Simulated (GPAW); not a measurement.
The O K edge of atom 5 in BaMnO3 (P6_3mc), with 2 Mn at 1.91 Å (bent, 80°, site symmetry m), was computed in 3 ways: excited-electron core hole (neutral cell), full core hole (charged cell) and no core hole. Program and functional: GPAW, LDA + U, Gaussian full width 0.9 eV up to 4 eV, rising linearly to 3.5 eV at 25 eV; cells of 10 atoms.

Each run is counted from its own lowest empty level or Fermi level and scaled to a mean of 1 over its first 20 eV.

```tsv
E (eV)	run 1	run 2	run 3
-2.0	0.00	0.00	0.00
-1.5	0.00	0.00	0.00
-1.0	0.01	0.00	0.00
-0.5	0.25	0.09	0.01
0.0	1.09	0.79	0.18
0.5	1.24	1.65	1.16
1.0	0.53	1.06	2.24
1.5	0.32	0.56	1.37
2.0	0.35	0.67	0.79
2.5	0.43	1.06	0.73
3.0	0.73	0.96	1.09
3.5	0.97	0.36	0.83
4.0	1.30	0.30	0.60
4.5	1.70	0.93	1.03
5.0	1.93	1.50	1.37
5.5	1.59	1.55	1.46
6.0	1.17	1.23	1.31
6.5	0.89	1.00	1.17
7.0	0.58	0.86	1.01
7.5	0.36	0.61	0.66
8.0	0.31	0.39	0.39
8.5	0.45	0.35	0.35
9.0	0.63	0.48	0.46
9.5	0.72	0.64	0.56
10.0	0.86	0.77	0.61
10.5	1.18	0.99	0.71
11.0	1.61	1.40	0.91
11.5	1.90	1.85	1.17
12.0	1.89	2.06	1.39
12.5	1.65	1.93	1.47
13.0	1.39	1.60	1.42
13.5	1.21	1.30	1.30
14.0	1.11	1.11	1.18
14.5	1.07	1.03	1.11
15.0	1.05	1.01	1.07
15.5	1.04	1.01	1.04
16.0	1.02	1.01	1.02
16.5	1.01	0.99	1.01
17.0	0.99	0.97	1.02
17.5	0.95	0.93	1.02
18.0	0.87	0.88	0.99
18.5	0.77	0.80	0.92
19.0	0.68	0.71	0.81
19.5	0.60	0.63	0.71
20.0	0.54	0.56	0.61
20.5	0.50	0.51	0.53
21.0	0.48	0.48	0.47
21.5	0.47	0.47	0.44
22.0	0.48	0.46	0.42
22.5	0.48	0.47	0.40
23.0	0.50	0.48	0.40
23.5	0.52	0.50	0.40
24.0	0.55	0.52	0.42
24.5	0.59	0.55	0.43
25.0	0.63	0.59	0.46
25.5	0.67	0.63	0.48
26.0	0.72	0.68	0.51
26.5	0.77	0.72	0.54
27.0	0.81	0.77	0.57
27.5	0.85	0.82	0.61
28.0	0.87	0.85	0.64
28.5	0.87	0.87	0.66
29.0	0.86	0.87	0.68
29.5	0.85	0.87	0.69
30.0	0.84	0.86	0.70
30.5	0.84	0.85	0.70
31.0	0.84	0.84	0.70
31.5	0.85	0.85	0.70
32.0	0.86	0.85	0.70
```

Which run is which?

Run 1: excited-electron core hole (neutral cell) (area from −2 to 6 eV 6.5, main maxima 0.3 eV (1.37), 5.0 eV (1.93) and 11.7 eV (1.93)). Run 2: full core hole (charged cell) (area from −2 to 6 eV 6.1, main maxima 0.5 eV (1.65), 2.7 eV (1.14), 5.3 eV (1.59) and 12.0 eV (2.06)). Run 3: no core hole (area from −2 to 6 eV 6.8, main maxima 1.0 eV (2.24), 3.1 eV (1.12), 5.4 eV (1.46) and 12.5 eV (1.47)). With each curve scaled to its own mean, the area from −2 to 6 eV with the hole is 6.5 against 6.8, and the centre of weight from −1 to 20 eV moves by +0.2 eV (first and strongest maxima below 20 eV: 1.0 eV (2.24), 5.4 eV (1.46) and 12.5 eV (1.47) without the hole, 0.3 eV (1.37), 5.0 eV (1.93) and 11.7 eV (1.93) with it); the shape changes all the same, by 43 % r.m.s.

Measured cost of this study's runs, whether or not they are used above (GPAW, LDA+U, spin-polarised, BaMnO3, 10 atoms, k-mesh 3×3×3, cutoff 500 eV), all on 4 MPI ranks of AMD EPYC 9R14 (Zen 4), shared host:

| run | spectrum's k-mesh | empty bands | core hole | wall time |
| --- | --- | --- | --- | --- |
| SCF | – | – | – | 30 s |
| core-level spectrum | 3×3×3 | 95 | – | 64 s |
| core-level spectrum | 3×3×3 | 95 | FCH | 70 s |
| core-level spectrum | 3×3×3 | 95 | XCH | 2.1 min |

[Banner, clock and machine lines of the logs are left out without a mark of their own.]

[Logs are printed without paths, hosts, clocks, repeated set-up lines and the standing remarks that a program may print on its own settings, such as how far it seeks lower states.]

[Hosts, paths, dates, database ids (printed as entryN), source tags and the programs' standing remarks are cut or masked in the printed files.]

[Lists of maxima count a maximum above −3 eV only where it reaches 4 % of the highest in the window and stands out from its surroundings by 2 % of it (1.5 % where it reaches 55 %); shoulders and weaker maxima are passed over, and of the rest the first, up to two pre-edge ones and the few strongest are named.]
